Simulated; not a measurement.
# Charge state −1 of O_N-Al_Si in Si3N4 (P6_3/m), part 2 of 2

Aim: the structure, spin and electronic states of O_N-Al_Si in Si3N4 (P6_3/m) with charge −1. The model is a cell of 126 host atoms with 1 N and 1 Si taken out and 1 O and 1 Al put in.

Plane-wave PAW DFT, PBEsol; relaxation and single points of a defect supercell at fixed charge in a uniform background.

So far: The starting structure; Relaxing the atoms, PBEsol.

**3. Single point on the relaxed structure**

Level of this step: plane-wave PAW DFT, PBEsol; single point of a charged defect supercell on the structure relaxed with PBEsol; PAW set soft_1.

Defect states can disperse in a cell of this size, so the energy is taken again at a 2×2×2 shifted mesh, on the relaxed structure. This run also reports how far each state near the gap is spread, and the spin density at the nuclei.

The sampling is now a 2×2×2 shifted mesh.

Contents of qm1_M1.point/input.yaml:

```yaml
crystal:
  checkpoint: "../qm1_M1.relax.run"
  host: checkpoint
total_charge: -1
basis:
  ecutwfc: 420
  xc_grid: 2
hamiltonian:
  xc: pbesol
  pseudopotentials: { kind: paw, paw: { folder: soft_1 }, xc_functional: pbe }
kpoints:
  mp_grid: { grid: [2, 2, 2], shift: [0.5, 0.5, 0.5] }
magnetization:
  spin_polarized: true
  initial_magnetization: 1
  spin_locking: { lock_magnetization: hard }
scf:
  occupations: { method: fermi_dirac, width: 0.01 }
  max_iter: 60
output:
  forces: true
  eigenvalues: true
  charged_corrections:
    epsilon: [4.29, 4.29, 4.37]
    static_epsilon: [8.29, 8.29, 8.25]
    defect_position: [0.515065, 0.383521, 0.583333]
  eigenstates: { localisation: true }
  populations: true
  efg: {}
  band_densities: [{ bands: [v1, v1] }, { bands: [c1, c1] }]
  write_density: true
  write_potential: true
  volumetric_format: npy
checkpoint:
  read: "../qm1_M1.relax.run"
  write: "../qm1_M1.point.run"
  compress: false
  write_wavefunctions: false
  write_every: 100000
```

On the command line:

```console
dft run input.yaml --threads 4 --pin off --max-ram 15073MiB --backend cpu --events-out ev --progress --plain --runs-dir out
```

Numbers of over 12 decimals in the logs are rounded to 6 here.

What it wrote:

```text
[...]
crystal.checkpoint: the structure is that of <dir>, a `relax` run, at its step 12: its result, under pbesol at a charge of -1 e; 126 atoms read, 0 with a starting moment; crystal.structure_sha256 for this input is
[...]
Crystal: 126 atoms, lattice volume = 1318.628 Å³
Basis set: ecut = 420 eV, 25805 PW (Γ), exchange–correlation on 180×180×120 points (8 copies of the dense FFT grid, shifted against one another)
Bands: 415, of which v1, the nominal top of the filled ones, is band 289 counted from 1 (288 counted from 0)
Symmetry: 1 space group operations
[...]
k-points: 4 of 8 (time reversal used)
[...]
Stability of the state it starts from, as read at its close in the collinear treatment: not read negative (Ritz values of 1 − χ₀K, real part plus size of imaginary part, from 1.1 to 1.4, by its mixing steps under no symmetry); [...]
Starting moments: Σ|m| = 1 μB on 126 of 126 sites; this step starts from the density that it was given
[...]
iter 1 solved again at ethr=1.36e-7 eV; its pass at ethr=3.10e-3 eV (dr2=7.83e-4 eV) is discarded
[...]
SCF iter   5: F=-61037.133803 eV  HF=-61037.133803 eV  |F-HF|=2.07e-9  |Δ(HF+E_count)|=   1.67e-8  Δρ=2.16e-7 (↑2.16e-7 ↓1.97e-7)  dr2=2.71e-9  dr2_m=6.41e-11  M=1.000 μB ∫|m|=1.045 μB  ethr=6.12e-12  ⟨swp⟩=7.5  Hψ=16610  notcnv=0
SCF 1 converged in 5 iterations: F = -61037.133803 eV  dr2 = 2.71e-9
[...]
SCF converged after 5 iterations
Magnetization: 1.0000 μB (289.0000 up, 288.0000 down)
Absolute magnetization: 1.0466 μB (∫|ρ↑−ρ↓|, with the PAW one-centre terms)
[...]
Per-site moments (μB) at R_I (Å): [(0.00013227, 0.715386), (0.000293849, 0.713162), (0.000183646, 0.712679), [... 123 left out ...]
Free energy (F): -61037.133803 eV
[...]
Internal energy: -61037.133803 eV  (E = F + TS)
E sigma→0 (E₀):  -61037.133803 eV
Fermi energy:    11.845088 (↑ 11.981196, ↓ 10.180433) eV
[...]
--- Forces (eV/Å), atoms counted from 1 ---
  atom   1  Si     0.00052217     0.00182459     0.00098298
  atom   2  Si    -0.00063797    -0.00139306    -0.00322667
  [... 11 atoms left out ...]
  atom  14  Si     0.00146425    -0.00929075    -0.00863475
  [... 29 atoms left out ...]
  atom  44  Si     0.00046495    -0.00201919     0.00175345
  [... 11 atoms left out ...]
  atom  56  Al     0.00062289    -0.00498602     0.00441674
  [... 2 atoms left out ...]
  atom  59  Si    -0.00066189     0.01247983    -0.00555590
  [... 2 atoms left out ...]
  atom  62  N      0.00326014    -0.00199219    -0.00083507
  [... 11 atoms left out ...]
  atom  74  N     -0.00233751     0.00476017    -0.00122742
  [... 8 atoms left out ...]
  atom  83  O      0.00074425    -0.00897970    -0.00555996
  [... 14 atoms left out ...]
  atom  98  Si    -0.00040993    -0.00288834     0.00181745
  [... 2 atoms left out ...]
  atom 101  Si    -0.00101187     0.00844509     0.00579212
  [... 14 atoms left out ...]
  atom 116  N      0.00028327     0.00192958    -0.00043804
  [... 10 atoms left out ...]
  max |Σ_I F_I| component: 5.33e-6 eV/Å
--- PAW observables at the nuclei: V_zz in 10²¹ V/m², potentials from the cell's mean, atoms counted from 1 ---
  [... 26 lines on atoms farther from the defect left out ...]
  atom  14  Si V_zz =    -1.723608   η = 0.8178   by run symmetry: allowed
            electrostatic potential = -1360.178734 V   contact ρ = 12820.574002 e/Å³   contact ρ_s (e/Å³): all electrons +0.115838, valence +0.120268
  [... 58 lines on atoms farther from the defect left out ...]
  atom  44  Si V_zz =    -2.227896   η = 0.4109   by run symmetry: allowed
[...]
atom  56  Al V_zz =    +3.357201   η = 0.1597   by run symmetry: allowed
[...]
atom  59  Si V_zz =    -2.606194   η = 0.7254   by run symmetry: allowed
[...]
atom  62  N  V_zz =    -3.664985   η = 0.7516   by run symmetry: allowed
[...]
atom  74  N  V_zz =    -3.034007   η = 0.8686   by run symmetry: allowed
[...]
atom  83  O  V_zz =    -6.906561   η = 0.5111   by run symmetry: allowed
[...]
atom  98  Si V_zz =    -1.830793   η = 0.8989   by run symmetry: allowed
[...]
atom 101  Si V_zz =    +2.548764   η = 0.4271   by run symmetry: allowed
[...]
atom 116  N  V_zz =    -3.278021   η = 0.7842   by run symmetry: allowed
[...]
F Makov-Payne    = n/a  (the rows are of the electrons' constant alone; dft place-levels tells what screens the charge)
[...]
--- Band table (eV; the first three rows and the last of 8) ---
[...]
[... further k-points left out ...]
--- Löwdin populations: 126 sites ---
  site symbol       q [e]    m [muB]
     0     Si      2.6517     0.0008
     1     Si      2.6470     0.0012
  [... 11 atoms left out ...]
    13     Si      2.6592     0.0226
  [... 29 atoms left out ...]
    43     Si      2.6523     0.0025
  [... 11 atoms left out ...]
    55     Al      1.9174     0.0979
  [... 2 atoms left out ...]
    58     Si      2.8531     0.4043
  [... 2 atoms left out ...]
    61      N      5.9761     0.0071
  [... 11 atoms left out ...]
    73      N      5.9697     0.0254
  [... 8 atoms left out ...]
    82      O      6.7312     0.1046
  [... 14 atoms left out ...]
    97     Si      2.6464     0.0004
  [... 2 atoms left out ...]
   100     Si      2.5875     0.0365
  [... 14 atoms left out ...]
   115      N      5.9698     0.0013
  [... 10 atoms left out ...]
  spilling = 0.014150 (of n_electrons = 577.000000)
--- Band densities, each state counted as filled ---
  window                                       electrons  max residual (eV)  cut levels
  bands: [v1, v1]                    1.000000 + 1.000000             1.6e-4           0
  bands: [c1, c1]                    1.000000 + 1.000000             1.8e-4           0
```

Elapsed: 7.3 min, on 4 threads of Arm Neoverse V2, shared host; peak memory 9.9 GiB; 27 min of CPU time.

Under PBEsol at a 2×2×2 shifted mesh the largest force component on this structure is 0.01 eV/Å.

From eigenstates.tsv, first k-point; energies on the run's zero. The participation number counts the atoms that a state is spread over, of 126; bands count from 0.

```csv
spin,band,energy (eV),occupation,participation,largest share on,share
down,282,7.594,1.00,31.5,N66,0.09
down,283,7.639,1.00,45.4,N41,0.07
down,284,7.705,1.00,32.6,N65,0.06
down,285,7.785,1.00,44.4,N65,0.05
down,286,7.856,1.00,47.7,N116,0.07
down,287,8.008,1.00,7.9,N62,0.29
down,288,12.322,0.00,12.9,Si59,0.22
down,289,12.604,0.00,97.3,Si43,0.02
down,290,12.667,0.00,103.2,Si54,0.02
down,291,12.714,0.00,93.2,Si59,0.03
down,292,12.887,0.00,82.3,Si93,0.03
up,283,7.628,1.00,47.0,N41,0.06
up,284,7.703,1.00,32.2,N22,0.06
up,285,7.781,1.00,44.0,N107,0.05
up,286,7.850,1.00,48.5,N116,0.07
up,287,8.001,1.00,8.0,N62,0.28
up,288,11.371,1.00,7.3,Si59,0.30
up,289,12.595,0.00,101.0,Si43,0.02
up,290,12.631,0.00,100.1,Si101,0.02
up,291,12.689,0.00,97.8,Si90,0.02
up,292,12.877,0.00,87.7,Si9,0.02
up,293,12.930,0.00,91.2,Si55,0.03
```

Under PBEsol at the first k-point of a 2×2×2 shifted mesh, the highest filled state is spin up, spread over 7 of 126 atoms, and the lowest empty one, 0.95 eV above it, is spin down, spread over 13 of 126 atoms.

Valence electrons by atom (Löwdin), nearest atoms first, with the excess over far atoms of the same element, which can also hold differences between inequivalent host sites (the log counts sites from 0):

```csv
atom,distance from the centre (Å),electrons,excess
Al56,0.85,1.917,-
O83,1.02,6.731,-
N116,2.22,5.970,0.062
N62,2.22,5.976,0.068
Si59,2.23,2.853,0.204
N74,2.28,5.970,0.062
Si101,2.47,2.588,-0.062
Si44,2.97,2.652,0.003
```

The largest moments in the atoms' spheres: O83 0.08, Si59 0.08, N41 0.06, N74 0.02, N71 0.01, Si17 0.01 μB.

Isotropic hyperfine couplings from the contact spin densities (Fermi contact term with core polarisation, no dipolar part), the largest:

```csv
atom,isotope,distance from the centre (Å),contact spin density (e/Å³),A (MHz)
Si59,29Si,2.23,4.88,-642.0
O83,17O,1.02,3.37,-302.8
Si17,29Si,4.71,0.759,-100.0
Si101,29Si,2.47,0.685,-90.3
N41,14N,3.16,1.22,58.5
Si50,29Si,3.58,0.185,-24.4
Si51,29Si,4.93,0.164,-21.6
Al56,27Al,0.85,0.108,18.7
N74,14N,2.28,0.377,18.1
Si14,29Si,3.04,0.116,-15.3
```

Spin density in the ab plane at fractional z = 0.583, through the centre, with atoms of Si and Al and N and O within 0.45 Å of it.

Ten even steps from '0' (0.00 e/Å³) to '9' (0.23 e/Å³), each cell a mean:
```
0000000000000000000000000000000000000
0000000000000000000000000000000000000
0000000000000000000000000000000000000
0000000000000000000000000000000000000
0000000000000000000000000000000000000
0000000000000000000000000000000000000
0000000000000000000000000000000000000
0000000000000000000000000000000000000
0000000000000000000000000000000000000
0000000000000000000000000000000000000
0000000000000000000000000000000000000
0000000000000000000000110000000000000
0000000000000000000018920000000000000
0000000000000000000027300000000000000
0000000000000000000000000000000000000
0000000000000000000000000000000000000
0000000000000000000000000000000000000
0000000000000000000000000000000000000
0000000000000000000000000000000000000
0000000000000000000000000000000000000
0000000000000000000000000000000000000
0000000000000000000000000000000000000
0000000000000000000000000000000000000
0000000000000000000000000000000000000
```
Columns run along a (13.2 Å), rows up along b (13.2 Å). Atoms in or near the plane, at fractional coordinates: Si at (0.02, 0.81), Si at (0.35, 0.47), Si at (0.68, 0.14), Si at (0.19, 0.22), Si at (0.53, 0.88), Si at (0.86, 0.55), Si at (0.12, 0.65), Al at (0.45, 0.32), Si at (0.79, 0.98), N at (0.00, 0.67), N at (0.33, 0.34), N at (0.67, 0.00), N at (0.21, 0.46), N at (0.54, 0.12) and more.

Valence density in the ab plane at fractional z = 0.583, through the centre, with atoms of Si and Al and N and O within 0.45 Å of it. It is the smooth field of the valence electrons, not physical close to the nuclei.

Ten steps, logarithmic in the rise over the least value, from '0' (0.0 e/Å³) to '9' (5.4 e/Å³), each cell a mean:
```
0001222211122111111234688865323321000
1112221111122111123335665443333211110
2333321112333212333234432223332223332
3333321346654222333455432112222466654
2233223688864212235677642111135788864
4543235788742101246898642111246888654
7764446665310001247886421112235654446
9865334432100001245543222221122222468
8754233210000001122221122111111224678
5433333111111112221111111111123334666
2233322233332333321111233222233324433
1112224677653333321135775322333345432
1111247898653233211369986312234677653
1112357886544553223589963101236898742
1122345543467764323565421000246887421
2211222224689875212332100000235553222
2111112245788753112210000001122221112
2111233345665322222210000112222111112
3222333234432222222223332233322112333
3222333455432111123466654333321235665
3112345777532111236888754233322478885
1011357888531111357887644554324688863
0001357875321112345654456775445676431
0001345543222211222223578986434443100
```
Columns run along a (13.2 Å), rows up along b (13.2 Å). Atoms in or near the plane, at fractional coordinates: Si at (0.02, 0.81), Si at (0.35, 0.47), Si at (0.68, 0.14), Si at (0.19, 0.22), Si at (0.53, 0.88), Si at (0.86, 0.55), Si at (0.12, 0.65), Al at (0.45, 0.32), Si at (0.79, 0.98), N at (0.00, 0.67), N at (0.33, 0.34), N at (0.67, 0.00), N at (0.21, 0.46), N at (0.54, 0.12) and more.

Electrostatic potential energy in the ab plane at fractional z = 0.583, through the centre, with atoms of Si and Al and N and O within 0.45 Å of it. With pseudopotentials it is smooth inside the atoms' cores, unlike the true potential.

Ten even steps from '0' (-37 eV) to '9' (13 eV), each cell a mean:
```
9999999999999999999877620252452589999
9999999999999999986322577863236899999
8667899999998999852542689887789999999
3224899997678999732336899999999976686
5526899720179999865533799999988400352
2368998301599999996101699999986103642
4478755568999999995226999999998788876
0154322689999999998889999999999999861
2532633799999999999999999999999887730
8732358999999999999999999999997422577
9877889999998767899999999999862452589
9999999755763223799998668999841335899
9999985102524525899972027999865543699
9999873126522368999841379999997200599
9999998898864468766677999999996225899
9999999999710156787689999999998888999
9999999877412567996789999999999999999
9999985323678866667999999999999999999
8999843633799888889999999866789999999
9998622347999999999876775222689998668
9998765434899999987300543633799951038
9999984002899999985114632347899720279
9999983147999999998788875458865567999
9999998889999999999999840026332279999
```
Columns run along a (13.2 Å; values clipped at the 3rd and 97th percentile), rows up along b (13.2 Å). Atoms in or near the plane, at fractional coordinates: Si at (0.02, 0.81), Si at (0.35, 0.47), Si at (0.68, 0.14), Si at (0.19, 0.22), Si at (0.53, 0.88), Si at (0.86, 0.55), Si at (0.12, 0.65), Al at (0.45, 0.32), Si at (0.79, 0.98), N at (0.00, 0.67), N at (0.33, 0.34), N at (0.67, 0.00), N at (0.21, 0.46), N at (0.54, 0.12) and more.

From the caveats of place-levels on the PBEsol run of this state at a 2×2×2 shifted mesh, each cut to its opening words:

- charge −1 (1 μB): flagged: stability check not made

**4. Summary of results**

* charge: −1
* total moment: 1.00 μB, locked in the input
* energy gained in the first finished relaxation of this state as set up: 5.13 eV, from the randomly displaced start
* largest displacement from the ideal sites: 0.29 Å
* atoms nearest to the centre: Al 0.85, O 1.02, N 2.22, N 2.22, Si 2.23, N 2.28 Å
* highest filled state at the first k-point: spin up, spread over 7 of 126 atoms
* lowest empty state at the first k-point: 0.95 eV above it, spin down, spread over 13 of 126 atoms
* largest contact hyperfine coupling: -642 MHz (29Si, Si59)

**Reading.** At charge −1 the cell relaxes by 5.13 eV from its start (a figure that depends in part on that start) in its first finished relaxation; after the last one (PBEsol) atoms stand up to 0.29 Å from the ideal sites; at the first k-point the highest filled state is spread over 7 of 126 atoms and the lowest empty one lies 0.95 eV above it. place-levels (PBEsol) holds charge −1 at 1 μB, and puts (0/−1) at 4.28 eV above the valence top, with a gap of 4.19 eV. The energy fell by 5.127 eV from the randomly displaced start; against the sites as typed, O83 ends farthest off, by 0.29 Å, once the mean shift is taken out. Against a neutral run at the same places, place-levels reads the difference in charge as narrow (1.08 Å where it is widest against the cell, wide from 1.51 Å); the carrier so read can be that of either run. Limits: the images are only 8.7 Å apart; PBEsol makes the gap too small and tends to spread out bound carriers.

[Logs are printed without paths, hosts, clocks, repeated set-up lines and the standing remarks that a program may print on its own settings, such as how far it seeks lower states.]

[Hosts, paths, dates, database ids (printed as entryN), source tags and the programs' standing remarks are cut or masked in the printed files.]

[A defect's name tells the site on which it was built; relaxed atoms can leave that site.]

[For some hosts the program warned that the k-mesh of the response run may be too coarse for force constants and the static dielectric constant; such warnings are not shown here.]
